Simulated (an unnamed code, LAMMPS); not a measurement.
**Free surface of ionic liquid MMIM+ acetate at 300 K (92 atoms): a short ab initio trajectory**

Aim: follow free surface of ionic liquid MMIM+ acetate at 300 K (92 atoms) for a short time with forces from DFT, then look at structure and electrons in the last frame.

Program: the unnamed code. Level of theory: Kohn-Sham DFT, PBE+D3(BJ), PAW (set soft_2), plane waves. Results are calculated unless marked as measured.

Report form: the programs' logs are mostly left out.

## Step 1: Set-up

The cell holds 92 atoms: 28 C, 8 N, 48 H and 8 O. Its edges and angles: a = 8.899 Å, b = 8.899 Å, c = 23.654 Å, α = 90.0°, β = 90.0°, γ = 90.0°. 4 MMIM+, 4 acetate placed at random, at 1.12 g/cm³, as a film with 12 Å of vacuum; overlaps pushed apart, then 10 ps at 340 K with MMFF94 bonds, angles, torsions, charges and radii (Halgren, J. Comput. Chem. 17, 490 (1996)) in harmonic and 12-6 forms; charges of ions scaled by 0.8. Snapshot after 30 ps at 300 K and fixed volume. Vacuum lies along c.

Before any run, some limits are plain. The network of contacts between molecules at the start is that of the classical potential that made the cell, and needn't be the one that DFT or experiment would give. The Brillouin zone is sampled at Γ only, in a cell whose shortest periodic width is 9 Å.

## Step 2: The classical run that made the cell

A classical potential makes the cell.

This step: classical MD, MMFF94 bonds, angles, torsions, charges and radii (Halgren, J. Comput. Chem. 17, 490 (1996)) in harmonic and 12-6 forms; charges of ions scaled by 0.8 (LAMMPS 22 Jul 2025 - Update 4).

Contents of in.lmp:

```
# free surface of ionic liquid MMIM+ acetate
units real
atom_style full
boundary p p p
bond_style harmonic
angle_style harmonic
dihedral_style opls
improper_style harmonic
special_bonds lj 0 0 0.5 coul 0 0 0.75
read_data data.lmp
neigh_modify delay 0 every 1 check yes one 4000
comm_modify cutoff 12.0
timestep 0.5
thermo_style custom step time temp pe press density
thermo_modify norm yes
# push overlapping molecules apart
pair_style soft 2.6
pair_coeff * * 0.0
variable a equal ramp(1,60)
fix ad all adapt 1 pair soft a * * v_a
velocity all create 340 668474 mom yes dist gaussian
fix lim all nve/limit 0.03
fix lan all langevin 340 340 50 668475 zero yes
thermo 1000
run 3000 post no
unfix ad
pair_style lj/cut/coul/long 8.0
pair_modify mix arithmetic
pair_coeff 1 1 0.0678 3.3680   # C
pair_coeff 2 2 0.0721 3.1460   # N
pair_coeff 3 3 0.0678 3.5860   # C
pair_coeff 4 4 0.0678 3.3270   # C
pair_coeff 5 5 0.0216 2.5400   # H
pair_coeff 6 6 0.0678 3.4070   # C
# [... 19 lines left out ...]
compute msd all msd com yes
thermo 7500
fix md all nvt temp 300 300 100
run 30000 post no
print "== T300: mean square displacement over the hold $(c_msd[4]:%.2f) A^2"
unfix md
uncompute msd
write_dump all custom T300.dump id type xs ys zs modify sort id
```

Command:

```console
lmp -in in.lmp -log none -nocite
```

The input also reads data.lmp (atoms, bonds and types; not printed here).

## Step 3: Single point at the start

A single point comes first, to see the forces before anything moves.

Contents of input.yaml:

```yaml
crystal:
  lattice:
    - [8.89919, 0.0, 0.0]
    - [0.0, 8.89919, 0.0]
    - [0.0, 0.0, 23.65416]
  atoms:
    - { symbol: C, position: [0.80337, 0.88947, 0.3216] }
    - { symbol: "N", position: [0.7176, 0.84556, 0.36769] }
    - { symbol: C, position: [0.76565, 0.72862, 0.4027] }
    - { symbol: C, position: [0.66051, 0.70575, 0.44122] }
    - { symbol: "N", position: [0.54767, 0.80305, 0.428] }
    - { symbol: C, position: [0.39977, 0.81163, 0.45729] }
    - { symbol: C, position: [0.57679, 0.8815, 0.38114] }
    - { symbol: H, position: [0.8972, 0.95686, 0.33374] }
    - { symbol: H, position: [0.82873, 0.78838, 0.29576] }
    - { symbol: H, position: [0.73237, 0.9611, 0.29576] }
    - { symbol: H, position: [0.8703, 0.67625, 0.39134] }
    - { symbol: H, position: [0.63916, 0.61589, 0.4721] }
    - { symbol: H, position: [0.42132, 0.86133, 0.49904] }
    - { symbol: H, position: [0.32339, 0.87588, 0.43067] }
    - { symbol: H, position: [0.35459, 0.69181, 0.45576] }
    - { symbol: H, position: [0.51121, 0.97046, 0.36256] }
    - { symbol: C, position: [0.3663, 0.10194, 0.69786] }
    - { symbol: "N", position: [0.46855, 0.13421, 0.65007] }
    - { symbol: C, position: [0.57689, 0.03091, 0.62783] }
    - { symbol: C, position: [0.61209, 0.07789, 0.57425] }
    - { symbol: "N", position: [0.51786, 0.20266, 0.56224] }
    - { symbol: C, position: [0.49836, 0.25605, 0.50719] }
    - { symbol: C, position: [0.4377, 0.23698, 0.60939] }
    - { symbol: H, position: [0.32806, 0.99337, 0.69259] }
    - { symbol: H, position: [0.42758, 0.11042, 0.73739] }
    - { symbol: H, position: [0.27545, 0.17692, 0.69855] }
    - { symbol: H, position: [0.60929, 0.93309, 0.65335] }
    - { symbol: H, position: [0.6899, 0.02867, 0.54396] }
    - { symbol: H, position: [0.42348, 0.17388, 0.485] }
    - { symbol: H, position: [0.44029, 0.37104, 0.50698] }
    - { symbol: H, position: [0.60837, 0.25486, 0.48526] }
    - { symbol: H, position: [0.34216, 0.31617, 0.60942] }
    - { symbol: C, position: [0.02004, 0.81363, 0.55243] }
    - { symbol: "N", position: [0.9735, 0.69133, 0.58893] }
    - { symbol: C, position: [0.88936, 0.56297, 0.57086] }
    - { symbol: C, position: [0.89034, 0.47194, 0.61521] }
    - { symbol: "N", position: [0.96864, 0.53694, 0.66022] }
    - { symbol: C, position: [0.00768, 0.47641, 0.71293] }
    - { symbol: C, position: [0.02589, 0.66212, 0.64006] }
    - { symbol: H, position: [0.91236, 0.86079, 0.54103] }
    - { symbol: H, position: [0.10704, 0.88476, 0.57424] }
    - { symbol: H, position: [0.07048, 0.76324, 0.51484] }
    - { symbol: H, position: [0.8592, 0.5554, 0.52696] }
    - { symbol: H, position: [0.84651, 0.3604, 0.61867] }
    - { symbol: H, position: [0.01557, 0.35505, 0.70982] }
    - { symbol: H, position: [0.12739, 0.50919, 0.72249] }
    - { symbol: H, position: [0.93549, 0.50707, 0.74867] }
    - { symbol: H, position: [0.10558, 0.74193, 0.65944] }
    - { symbol: C, position: [0.42938, 0.33294, 0.36223] }
    - { symbol: "N", position: [0.29553, 0.3135, 0.32805] }
    - { symbol: C, position: [0.284, 0.22104, 0.27981] }
    - { symbol: C, position: [0.15351, 0.26358, 0.25561] }
    - { symbol: "N", position: [0.07927, 0.37138, 0.28832] }
    - { symbol: C, position: [0.9327, 0.42813, 0.27467] }
    - { symbol: C, position: [0.17671, 0.40766, 0.32951] }
    - { symbol: H, position: [0.51291, 0.3744, 0.33749] }
    - { symbol: H, position: [0.38704, 0.43071, 0.38882] }
    - { symbol: H, position: [0.44448, 0.22144, 0.38329] }
    - { symbol: H, position: [0.37061, 0.14744, 0.26698] }
    - { symbol: H, position: [0.09667, 0.24089, 0.21606] }
    - { symbol: H, position: [0.93045, 0.47025, 0.23373] }
    - { symbol: H, position: [0.84656, 0.34469, 0.27884] }
    - { symbol: H, position: [0.91216, 0.51572, 0.30746] }
    - { symbol: H, position: [0.14992, 0.49217, 0.36328] }
    - { symbol: C, position: [0.23707, 0.75177, 0.22754] }
    - { symbol: C, position: [0.32536, 0.81869, 0.27488] }
    - { symbol: O, position: [0.44313, 0.88388, 0.2628] }
    - { symbol: O, position: [0.27476, 0.77859, 0.32281] }
    - { symbol: H, position: [0.30097, 0.66846, 0.20214] }
    - { symbol: H, position: [0.12654, 0.7057, 0.24544] }
    - { symbol: H, position: [0.20198, 0.85376, 0.20488] }
    - { symbol: C, position: [0.51643, 0.66481, 0.66308] }
    - { symbol: C, position: [0.45398, 0.66383, 0.60209] }
    - { symbol: O, position: [0.5384, 0.6031, 0.56958] }
    - { symbol: O, position: [0.32146, 0.71699, 0.59727] }
    - { symbol: H, position: [0.63711, 0.68803, 0.66848] }
    - { symbol: H, position: [0.46281, 0.75752, 0.68538] }
    - { symbol: H, position: [0.47301, 0.56291, 0.68184] }
    [... 8 atom lines left out ...]
    - { symbol: C, position: [0.92495, 0.04573, 0.70335] }
    - { symbol: O, position: [0.03142, 0.96046, 0.71352] }
    - { symbol: O, position: [0.89013, 0.11468, 0.65827] }
    - { symbol: H, position: [0.71145, 0.11032, 0.73565] }
    - { symbol: H, position: [0.77298, 0.91971, 0.74201] }
    - { symbol: H, position: [0.84645, 0.05719, 0.78473] }
kpoints:
  mp_grid: { grid: [1, 1, 1] }
hamiltonian:
  xc: pbe
  dispersion: d3bj
scf:
  occupations: { method: fixed }
output:
  forces: true
```

Command:

```console
dft run input.yaml --threads 4 --pin off --max-ram 8192MiB --backend cpu --events-out ev --progress --plain --runs-dir out
```

It took 15 s on 4 threads of Arm Neoverse V2, shared host; peak memory 1.5 GiB; 26 s of CPU time.

Read from the output:

```
free energy            : -15401.6370 eV
free energy per atom   : -167.4091 eV/atom
SCF cycles             : 10
r.m.s. force component : 1.046 eV/Å
longest force          : 4.588 eV/Å
Fermi energy           : -1.438 eV
```

The r.m.s. force component of 1.0 eV/Å sets the starting point.

Length of the force by element:

| element | coordination | atoms | mean length of the force (eV/Å) | spread | least | most |
| --- | --- | --- | --- | --- | --- | --- |
| C | all | 28 | 2.20 | 0.911 | 0.473 | 4.59 |
| H | all | 48 | 0.955 | 0.612 | 0.238 | 3.24 |
| N | all | 8 | 2.26 | 0.56 | 1.48 | 3.23 |
| O | all | 8 | 1.83 | 1.22 | 0.583 | 4.52 |

## Step 4: Dynamics at 300 K

A Nosé–Hoover thermostat steers the temperature while disturbing the dynamics little. The time step is 0.5 fs, short enough for the stretching of bonds to hydrogen.

Changes to input.yaml since step 3:

```diff
@@ -16 +16,8 @@
   forces: true
+md:
+  timestep: 0.5
+  n_steps: 510
+  ensemble: nvt_nose_hoover
+  temperature: 300
+  initial_velocities: maxwell_boltzmann
+  seed: 3344
```

Run time: 30 min. Hardware: 4 threads; peak memory 1.5 GiB; 1.9 h of CPU time.

The program notes that it switched symmetry off.

Rows from the run:

| time (fs) | T (K) | potential (meV/atom) | conserved (meV/atom) |
| --- | --- | --- | --- |
| 0.0 | 300 | 0.0 | 0.00 |
| 17.0 | 329 | -3.9 | -0.02 |
| 34.0 | 304 | -1.3 | -0.02 |
| 51.0 | 362 | -9.6 | -0.04 |
| 68.0 | 361 | -10.9 | -0.09 |
| 85.0 | 294 | -4.2 | -0.05 |
| 102.0 | 384 | -17.6 | -0.08 |
| 119.0 | 334 | -13.2 | -0.06 |
| 136.0 | 290 | -9.2 | -0.04 |
| 153.0 | 318 | -13.8 | -0.07 |
| 170.0 | 272 | -8.7 | -0.09 |
| 187.0 | 331 | -16.7 | -0.11 |
| 204.0 | 310 | -14.5 | -0.10 |
| 221.0 | 324 | -16.7 | -0.10 |
| 238.0 | 353 | -20.8 | -0.08 |
| 255.0 | 312 | -16.3 | -0.08 |

Mean square displacement from the first frame to the last: C 0.59 Å², N 0.29 Å², H 1.7 Å², O 0.60 Å².

Table of mean square displacement by time lag:

| time lag (fs) | C (Å²) | H (Å²) | N (Å²) | O (Å²) |
| --- | --- | --- | --- | --- |
| 0.5 | 1.9e-5 | 1.8e-4 | 1.7e-5 | 1.7e-5 |
| 11.0 | 0.00697 | 0.0454 | 0.00593 | 0.00686 |
| 16.0 | 0.0120 | 0.0711 | 0.00978 | 0.0127 |
| 26.5 | 0.0230 | 0.116 | 0.0182 | 0.0256 |
| 37.5 | 0.0367 | 0.190 | 0.0286 | 0.0377 |
| 48.0 | 0.0520 | 0.262 | 0.0366 | 0.0502 |
| 53.0 | 0.0607 | 0.305 | 0.0413 | 0.0581 |
| 64.0 | 0.0827 | 0.403 | 0.0526 | 0.0806 |
| 74.5 | 0.107 | 0.505 | 0.0626 | 0.106 |
| 79.5 | 0.120 | 0.559 | 0.0665 | 0.119 |
| 90.0 | 0.144 | 0.653 | 0.0710 | 0.144 |
| 101.0 | 0.171 | 0.758 | 0.0741 | 0.168 |
| 111.5 | 0.200 | 0.860 | 0.0801 | 0.195 |
| 116.5 | 0.214 | 0.903 | 0.0844 | 0.210 |
| 127.5 | 0.247 | 1.00 | 0.0961 | 0.246 |

The drift taken off is the plain mean over atoms, not the centre of mass, so with hydrogen in the cell the heavy atoms' values at short lags are too large.

Over the second half of 255 fs the temperature averages 309 K with swings of 22 K r.m.s. The conserved energy stays within 0.13 meV/atom, peak to peak. From first frame to last H has the largest mean square displacement, 1.7 Å² at the end; the farthest move is 3.39 Å. The run spans 0.26 ps, too short for its means to be equilibrium values.

## Step 5: Distances and neighbours late in the run

The g(r) is a mean over the second half.

Mean of 14 frames; normalised to the volume that the atoms fill. Pair distribution functions g(r), in bins of 0.2 Å:

| r (Å) | total | H-H | H-C | H-N | H-O | C-C | C-N |
| --- | --- | --- | --- | --- | --- | --- | --- |
| 1.00 | 2.81 | 0.00 | 8.85 | 0.00 | 0.00 | 0.00 | 0.00 |
| 1.20 | 2.54 | 0.00 | 6.25 | 0.00 | 0.00 | 0.00 | 0.30 |
| 1.40 | 1.74 | 0.00 | 0.00 | 0.00 | 0.00 | 3.11 | 26.30 |
| 1.60 | 0.35 | 0.44 | 0.00 | 0.00 | 0.00 | 1.77 | 1.25 |
| 1.80 | 1.26 | 4.42 | 0.00 | 0.00 | 0.65 | 0.00 | 0.00 |
| 2.00 | 0.59 | 0.21 | 0.11 | 4.25 | 1.25 | 0.00 | 0.00 |
| 2.20 | 1.82 | 0.40 | 1.29 | 7.43 | 0.78 | 2.08 | 3.69 |
| 2.40 | 0.64 | 0.72 | 0.27 | 0.02 | 0.89 | 1.34 | 0.00 |
| 2.60 | 0.87 | 0.90 | 0.81 | 0.00 | 1.71 | 1.94 | 0.00 |
| 2.80 | 0.89 | 0.89 | 1.46 | 0.06 | 1.57 | 0.01 | 0.00 |
| 3.00 | 0.77 | 0.79 | 1.05 | 0.19 | 1.48 | 0.00 | 0.00 |
| 3.20 | 1.02 | 0.78 | 1.48 | 0.78 | 1.79 | 0.17 | 0.00 |
| 3.40 | 0.85 | 0.79 | 0.98 | 0.61 | 1.38 | 0.26 | 0.11 |
| 3.60 | 0.87 | 0.85 | 0.62 | 0.43 | 1.00 | 1.41 | 1.26 |
| 3.80 | 0.89 | 1.09 | 0.62 | 0.89 | 1.00 | 1.04 | 0.32 |
| 4.00 | 0.97 | 0.80 | 0.97 | 1.46 | 1.01 | 1.10 | 0.44 |
| 4.20 | 1.08 | 0.96 | 1.08 | 1.56 | 0.94 | 1.00 | 1.02 |
| 4.40 | 0.99 | 0.89 | 0.98 | 1.23 | 1.11 | 0.89 | 1.08 |
| 4.60 | 1.02 | 0.77 | 1.12 | 1.05 | 1.29 | 0.87 | 1.52 |
| 4.80 | 1.00 | 0.85 | 1.02 | 0.92 | 0.85 | 1.30 | 1.27 |
| 5.00 | 1.02 | 0.97 | 1.01 | 0.88 | 0.86 | 1.25 | 1.29 |
| 5.20 | 1.05 | 1.08 | 1.08 | 1.18 | 0.72 | 1.17 | 1.23 |
| 5.40 | 1.04 | 1.06 | 1.02 | 1.15 | 0.86 | 1.25 | 0.79 |
| 5.60 | 1.00 | 0.98 | 0.96 | 1.11 | 0.97 | 1.01 | 1.05 |
| 5.80 | 0.99 | 0.94 | 0.99 | 1.09 | 1.07 | 1.00 | 1.01 |
| 6.00 | 1.00 | 0.98 | 0.98 | 0.99 | 0.96 | 1.07 | 1.15 |
| 6.20 | 0.92 | 0.89 | 0.98 | 0.78 | 0.81 | 0.96 | 1.08 |
| 6.40 | 0.84 | 0.79 | 0.87 | 0.75 | 0.91 | 0.71 | 1.07 |

(Continued in part 2 of 2.)

[Logs are printed without paths, hosts, clocks, repeated set-up lines and the standing remarks that a program may print on its own settings, such as how far it seeks lower states.]

[Hosts, paths, dates, database ids (printed as entryN), source tags and the programs' standing remarks are cut or masked in the printed files.]

[The MMFF94 radii named for the starting cell were scaled by 0.96; in molecules described by MMFF94, hydrogen bound to N, O or S took a small fixed 12-6 site in their place.]
